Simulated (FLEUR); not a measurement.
# Magnetic state of GdTe from several starts

Does GdTe prefer parallel or opposed moments?

Program: FLEUR MaX-R8.1. Level of theory: PBE with U = 6 eV on Gd f; all-electron FLAPW, Dirac cores, scalar-relativistic bands. Results are calculated unless marked as measured.

### 1. Set-up

The structure is cubic, space group Fm-3m (No. 225). The conventional cell has a = 6.226 Å, b = 6.226 Å, c = 6.226 Å, α = 90.00°, β = 90.00°, γ = 90.00°. Nearest to Gd lie 6 Te at 3.11 Å. Te has 6 Gd at 3.11 Å nearest. Farther neighbours and most contacts between anions are not listed.

Structure file:

```cif
data_structure
_symmetry_space_group_name_H-M 'Fm-3m'
_symmetry_Int_Tables_number 225
_cell_length_a 6.2259
_cell_length_b 6.2259
_cell_length_c 6.2259
_cell_angle_alpha 90.000
_cell_angle_beta 90.000
_cell_angle_gamma 90.000
_cell_volume 241.32
loop_
_atom_site_label
_atom_site_type_symbol
_atom_site_symmetry_multiplicity
_atom_site_Wyckoff_symbol
_atom_site_fract_x
_atom_site_fract_y
_atom_site_fract_z
_atom_site_occupancy
Gd1 Gd 4 a 0.00000 0.00000 0.00000 1
Te1 Te 4 b 0.50000 0.00000 0.00000 1
```

The cell comes from a database of computed structures and need not be the stable phase.

### 2. Start 1: ferro +

The parallel start is the test of whether parallel moments hold. A Hubbard U acts on the open shell, since semilocal functionals spread its electrons too much.

The file n_mmp_mat seeds the f occupations with whole cubic orbitals by Hund's first rule, so that the U acts from the first pass. inpgen writes inp.xml from crystal.txt; cutoffs, mixing, functional, smearing and local orbitals are then set in the file. The k list default-1 (kpts.xml, not shown) is a Γ-centred 6×6×6 mesh; where the ranks do not divide the number of points, some are split in two of half the weight.

inp.xml

```
<?xml version="1.0" encoding="UTF-8" standalone="no"?>
<fleurInput fleurInputVersion="0.39">
   <comment>
      GdTe
   </comment>
   <calculationSetup>
      <cutoffs Kmax="3.6" Gmax="10.8" GmaxXC="10.8" numbands="0"/>
      <scfLoop itmax="120" minDistance="0.0001" maxIterBroyd="15" imix="Anderson" alpha="0.05" precondParam="0.0" spinf="2.0" sdNocoIR="T"/>
      <coreElectrons ctail="T" frcor="F" kcrel="0" coretail_lmax="0"/>
      <xcFunctional name="pbe" relativisticCorrections="F"/>
      <magnetism jspins="2"/>
      <soc l_soc="F" theta="0.0" phi="0.0" spav="F"/>
      <expertModes spex="0" secvar="F"/>
      <geometryOptimization l_f="F" forcealpha="1.0" forcemix="BFGS" epsdisp="0.00001" epsforce="0.00001"/>
      <ldaU l_linMix="F" mixParam="0.05" spinf="1.0"/>
   </calculationSetup>
   <cell>
      <bzIntegration valenceElectrons="34.0" mode="hist" fermiSmearingEnergy="0.00183747">
         <kPointListSelection listName="default-1"/>
         <xi:include xmlns:xi="http://www.w3.org/2001/XInclude" href="kpts.xml"> </xi:include>
      </bzIntegration>
      <xi:include xmlns:xi="http://www.w3.org/2001/XInclude" href="sym.xml"> </xi:include>
      <bulkLattice scale="1.0">
         <bravaisMatrix>
            <row-1>    0.0000000000000000     5.8825827481224611     5.8825827481224611</row-1>
            <row-2>    5.8825827481224611     0.0000000000000000     5.8825827481224611</row-2>
            <row-3>    5.8825827481224611     5.8825827481224611     0.0000000000000000</row-3>
         </bravaisMatrix>
      </bulkLattice>
   </cell>
   <atomSpecies>
      <species name="Gadolinium7.000" element="Gd" atomicNumber="64">
         <mtSphere radius="2.8" gridPoints="925" logIncrement="0.014"/>
         <atomicCutoffs lmax="10" lnonsphr="8"/>
         <electronConfig flipSpins="F">
            <coreConfig>(1s1/2) (2s1/2) (2p1/2) (2p3/2) (3s1/2) (3p1/2) (3p3/2) (4s1/2) (3d3/2) (3d5/2) (4p1/2) (4p3/2) (4d3/2) (4d5/2)</coreConfig>
            <valenceConfig>(5s1/2) (5p1/2) (5p3/2) (6s1/2) (4f5/2) (4f7/2) (5d3/2) (5d5/2)</valenceConfig>
            <stateOccupation state="(4f5/2)" spinUp="2.5" spinDown="0.5"/>
            <stateOccupation state="(4f7/2)" spinUp="4.0" spinDown="0.0"/>
            <stateOccupation state="(5d3/2)" spinUp="0.4" spinDown="0.0"/>
            <stateOccupation state="(5d5/2)" spinUp="0.6" spinDown="0.0"/>
         </electronConfig>
         <energyParameters s="6" p="6" d="5" f="4"/>
         <ldaU l="3" U="6.0" J="0.0" l_amf="F"/>
         <lo type="SCLO" l="0" n="5" eDeriv="0"/>
         <lo type="SCLO" l="1" n="5" eDeriv="0"/>
      </species>
      <species name="Tellurium (Te)" element="Te" atomicNumber="52">
         <mtSphere radius="2.8" gridPoints="925" logIncrement="0.014"/>
         <atomicCutoffs lmax="10" lnonsphr="8"/>
         <electronConfig flipSpins="F">
            <coreConfig>(1s1/2) (2s1/2) (2p1/2) (2p3/2) (3s1/2) (3p1/2) (3p3/2) (4s1/2) (3d3/2) (3d5/2) (4p1/2) (4p3/2)</coreConfig>
            <valenceConfig>(5s1/2) (4d3/2) (4d5/2) (5p1/2) (5p3/2)</valenceConfig>
            <stateOccupation state="(5p1/2)" spinUp="0.666667" spinDown="0.666667"/>
            <stateOccupation state="(5p3/2)" spinUp="1.333333" spinDown="1.333333"/>
         </electronConfig>
         <energyParameters s="5" p="5" d="5" f="4"/>
         <lo type="SCLO" l="2" n="4" eDeriv="0"/>
      </species>
   </atomSpecies>
   <atomGroups>
      <atomGroup species="Gadolinium7.000">
         <relPos label="                   1">.0000000000 .0000000000 .0000000000</relPos>
         <force calculate="T" relaxXYZ="TTT"/>
      </atomGroup>
      <atomGroup species="Tellurium (Te)">
         <relPos label="                   2">1.000/2.000 1.000/2.000 1.000/2.000</relPos>
         <force calculate="T" relaxXYZ="TTT"/>
      </atomGroup>
   </atomGroups>
   <output dos="F" band="F" slice="F">
      <bandDOS minEnergy="-.5*Htr" maxEnergy="0.5*Htr" sigma="0.015" storeEVData="T"/>
      <plotting iplot="0" polar="F">
         <plot TwoD="T" vec1="  1.0  0.0  0.0" vec2="  0.0  1.0  0.0" vec3="  0.0  0.0  1.0" zero="  0.0  0.0  0.0" file="plot"/>
      </plotting>
      <moessbauerParams electricFieldGradient="F" isomerShift="F" coreHyperfine="F" valenceHyperfine="F"/>
   </output>
</fleurInput>
```

crystal.txt

```
GdTe
&input film=F cartesian=F /
0.00000000000  3.11292873160  3.11292873160
3.11292873160  0.00000000000  3.11292873160
3.11292873160  3.11292873160  0.00000000000
1.8897261246
1.0 1.0 1.0

2
64 0.00000000000  0.00000000000  0.00000000000 : 7.000
52 0.50000000000  0.50000000000  0.50000000000

&kpt div1=6 div2=6 div3=6 gamma=T /
```

The run is started by

```bash
OMP_NUM_THREADS=1 inpgen -f crystal.txt > inpgen.log  # inp.xml is then edited as shown
OMP_NUM_THREADS=1 mpirun -n 4 fleur_MPI > fleur.log
```

The log of the run:

```text
Welcome to FLEUR        (www.flapw.de)
      MaX-Release 8.1          (www.max-centre.eu)

 ========== k-point set info ==========
 Selected k-point list: default-1
 k-point list type: mesh
 6 x 6 x 6
 Number of k points: 16

 ------------Calculation Setup---------------------------
 Number of MPI-tasks      :            4
 Number of PE/node        :            4
 Number of OMP-threads    :            1
 k-points in parallel     :            4
 pe's per k-point         :            1
 No of k-point loops      :            4
 Eigenvalue solver        :       lapack
 Number of basis functions:          352
 Approximate size of matrices (H+S) per k-point:         0.002 GB
 --------------------------------------------------------
 Iteration:     1   Distance:      20.42404620 me/bohr^3
 Iteration:     2   Distance:      19.50034266 me/bohr^3
 Iteration:     3   Distance:       3.13840071 me/bohr^3
 Iteration:     4   Distance:       1.00985218 me/bohr^3
 Iteration:     5   Distance:       0.55358912 me/bohr^3
 Iteration:     6   Distance:       0.15986859 me/bohr^3
 Iteration:     7   Distance:       0.13998969 me/bohr^3
 Iteration:     8   Distance:       0.07877897 me/bohr^3
 Iteration:     9   Distance:       0.01779566 me/bohr^3
 Iteration:    10   Distance:       0.01554885 me/bohr^3
 Iteration:    11   Distance:       0.00358695 me/bohr^3
 Iteration:    12   Distance:       0.00355024 me/bohr^3
 Iteration:    13   Distance:       0.00070581 me/bohr^3
 Iteration:    14   Distance:       0.00017101 me/bohr^3
 Iteration:    15   Distance:       0.00020674 me/bohr^3
 Iteration:    16   Distance:       0.00018240 me/bohr^3
 Iteration:    17   Distance:       0.00012794 me/bohr^3
 Iteration:    18   Distance:       0.00002947 me/bohr^3

 ********************************************************************
 Run finished successfully
 Stop message:
   all done
 ********************************************************************

--- out.xml (last complete iteration) ---
<iteration numberForCurrentRun="   18" overallNumber="   18">
         [... left out ...]
         <bandgap value="0.0196742126" units="eV"/>
         <sumValenceSingleParticleEnergies value="-14.9008192424" units="Htr"/>
         <FermiEnergy value="0.3401044399" units="Htr"/>
         <valenceDensity>
            <mtCharges spin="1">
               <mtCharge atomType="1" total="11.5787745" s="1.0658147" p="2.9820843" d="0.5504974" f="6.9778080"/>
               <mtCharge atomType="2" total="7.3508545" s="0.8055112" p="1.4872305" d="5.0481612" f="0.0077505"/>
            </mtCharges>
            <mtCharges spin="2">
               <mtCharge atomType="1" total="4.4063368" s="1.0553992" p="2.9603355" d="0.3510721" f="0.0368624"/>
               <mtCharge atomType="2" total="7.3905799" s="0.8099156" p="1.5410272" d="5.0328593" f="0.0053028"/>
            </mtCharges>
            <spinDependentCharge spin="1" total="20.6394191" interstitial="1.7097900" mtSpheres="18.9296290"/>
            <spinDependentCharge spin="2" total="13.3605809" interstitial="1.5636641" mtSpheres="11.7969168"/>
            <totalCharge value="34.0000000000"/>
         </valenceDensity>
         [... left out ...]
         <allElectronCharges>
            <spinDependentCharge spin="1" total="61.6394191" interstitial="1.7098606" mtSpheres="59.9295584"/>
            <spinDependentCharge spin="2" total="54.3605809" interstitial="1.5637360" mtSpheres="52.7968449"/>
            <totalCharge value="115.9999999821"/>
         </allElectronCharges>
         <magneticMomentsInMTSpheres units="muBohr">
            <globalMagMoment atomType="1" vec="0.00000   0.00000   7.17244"/>
            <localMagMoment atomType="1" vec="0.00000   0.00000   7.17244"/>
            <globalMagMoment atomType="2" vec="0.00000   0.00000  -0.03973"/>
            <localMagMoment atomType="2" vec="0.00000   0.00000  -0.03973"/>
         </magneticMomentsInMTSpheres>
         <moessbauerParams unitsHFF="kG" unitsIS="e/bohr^3" unitsEFG="Htr/bohr^2">
         </moessbauerParams>
         <totalEnergy value="   -18077.5603598524" units="Htr">
            <sumOfEigenvalues value="   -11069.2164966184">
               <coreElectrons value="-11054.3156773761"/>
               <valenceElectrons value="-14.9008192424"/>
            </sumOfEigenvalues>
            <densityCoulombPotentialIntegral value="-30001.4925677877"/>
            <densityEffectivePotentialIntegral value="-30558.8828954271"/>
            <chargeDenXCDenIntegral value="-426.6653050644"/>
            <FockExchangeEnergyValence value="0.0000000000"/>
            <FockExchangeEnergyCore value="0.0000000000"/>
            <atomTypeDependentContributions atomType="1">
               <electronNucleiInteractionDifferentMTs value="13841.8523357460"/>
               <MadelungTerm value="-30.5626142878"/>
            </atomTypeDependentContributions>
            <atomTypeDependentContributions atomType="2">
               <electronNucleiInteractionDifferentMTs value="8248.7082973559"/>
               <MadelungTerm value="-19.4588006811"/>
            </atomTypeDependentContributions>
            <dftUCorrection value="-0.7668783680"/>
            <tkbTimesEntropy value="0.0003323494"/>
            <freeEnergy value="-18077.5606922018"/>
            <extrapolationTo0K value="-18077.5605260271"/>
         </totalEnergy>
         <ldaUDensityMatrix>
            <densityMatrixFor spin="1" atomType="1" uIndex="1" l="3" U="6.00000000" J="0.00000000">
               (+0.99729,+0.00000) (+0.00000,+0.00000) (+0.00000,+0.00000) (+0.00000,+0.00000) (+0.00088,+0.00000) (+0.00000,+0.00000) (+0.00000,+0.00000)
               (+0.00000,+0.00000) (+0.99580,+0.00000) (+0.00000,+0.00000) (+0.00000,+0.00000) (+0.00000,+0.00000) (+0.00035,+0.00000) (+0.00000,+0.00000)
               (+0.00000,+0.00000) (+0.00000,+0.00000) (+0.99683,+0.00000) (+0.00000,+0.00000) (+0.00000,+0.00000) (+0.00000,+0.00000) (+0.00088,+0.00000)
               (+0.00000,+0.00000) (+0.00000,+0.00000) (+0.00000,+0.00000) (+0.99797,+0.00000) (+0.00000,+0.00000) (+0.00000,+0.00000) (+0.00000,+0.00000)
               (+0.00088,+0.00000) (+0.00000,+0.00000) (+0.00000,+0.00000) (+0.00000,+0.00000) (+0.99683,+0.00000) (+0.00000,+0.00000) (+0.00000,+0.00000)
               (+0.00000,+0.00000) (+0.00035,+0.00000) (+0.00000,+0.00000) (+0.00000,+0.00000) (+0.00000,+0.00000) (+0.99580,+0.00000) (+0.00000,+0.00000)
               (+0.00000,+0.00000) (+0.00000,+0.00000) (+0.00088,+0.00000) (+0.00000,+0.00000) (+0.00000,+0.00000) (+0.00000,+0.00000) (+0.99729,+0.00000)
            </densityMatrixFor>
            <densityMatrixFor spin="2" atomType="1" uIndex="1" l="3" U="6.00000000" J="0.00000000">
               (+0.00649,+0.00000) (+0.00000,+0.00000) (+0.00000,+0.00000) (+0.00000,+0.00000) (+0.00248,+0.00000) (+0.00000,+0.00000) (+0.00000,+0.00000)
               (+0.00000,+0.00000) (+0.00253,+0.00000) (+0.00000,+0.00000) (+0.00000,+0.00000) (+0.00000,+0.00000) (+0.00076,+0.00000) (+0.00000,+0.00000)
               (+0.00000,+0.00000) (+0.00000,+0.00000) (+0.00521,+0.00000) (+0.00000,+0.00000) (+0.00000,+0.00000) (+0.00000,+0.00000) (+0.00248,+0.00000)
               (+0.00000,+0.00000) (+0.00000,+0.00000) (+0.00000,+0.00000) (+0.00841,+0.00000) (+0.00000,+0.00000) (+0.00000,+0.00000) (+0.00000,+0.00000)
               (+0.00248,+0.00000) (+0.00000,+0.00000) (+0.00000,+0.00000) (+0.00000,+0.00000) (+0.00521,+0.00000) (+0.00000,+0.00000) (+0.00000,+0.00000)
               (+0.00000,+0.00000) (+0.00076,+0.00000) (+0.00000,+0.00000) (+0.00000,+0.00000) (+0.00000,+0.00000) (+0.00253,+0.00000) (+0.00000,+0.00000)
               (+0.00000,+0.00000) (+0.00000,+0.00000) (+0.00248,+0.00000) (+0.00000,+0.00000) (+0.00000,+0.00000) (+0.00000,+0.00000) (+0.00649,+0.00000)
            </densityMatrixFor>
         </ldaUDensityMatrix>
         <ldaUDensityMatrixConvergence>
            <distance spin="1" distance="0.000000"/>
            <distance spin="2" distance="0.000000"/>
         </ldaUDensityMatrixConvergence>
         <densityConvergence units="me/bohr^3">
            <chargeDensity spin="1" distance="0.0000218290"/>
            <chargeDensity spin="2" distance="0.0000175314"/>
            <overallChargeDensity distance="0.0000264430"/>
            <spinDensity distance="0.0000294700"/>
         </densityConvergence>
      </iteration>
```

Wall time 16 s (4 MPI ranks of Arm Neoverse V1, shared host); peak memory 0.24 GiB; 63 s of CPU time.

Read from the output:

```yaml
free_energy: -491915.4864 eV
program_s_band_gap_on_this_mesh_in_a_metal_only_a_level_spacing: 0.01967 eV
magnetization: 7.279 μB
final_state: ferromagnetic
largest_moment: 7.172 μB
```

After 18 cycles the largest moment stands at 7.17 μB.

(Continued in part 2 of 3.)

[Logs and program files are shortened in this print: banners, set-up blocks, solver, clock and traceback lines can be left out without a mark of their own.]

[Logs are printed without paths, hosts, clocks, repeated set-up lines and the standing remarks that a program may print on its own settings, such as how far it seeks lower states.]

[Hosts, paths, dates, database ids (printed as entryN), source tags and the programs' standing remarks are cut or masked in the printed files.]

[Where a cell is said to come from a database of computed structures, the database is the Materials Project.]
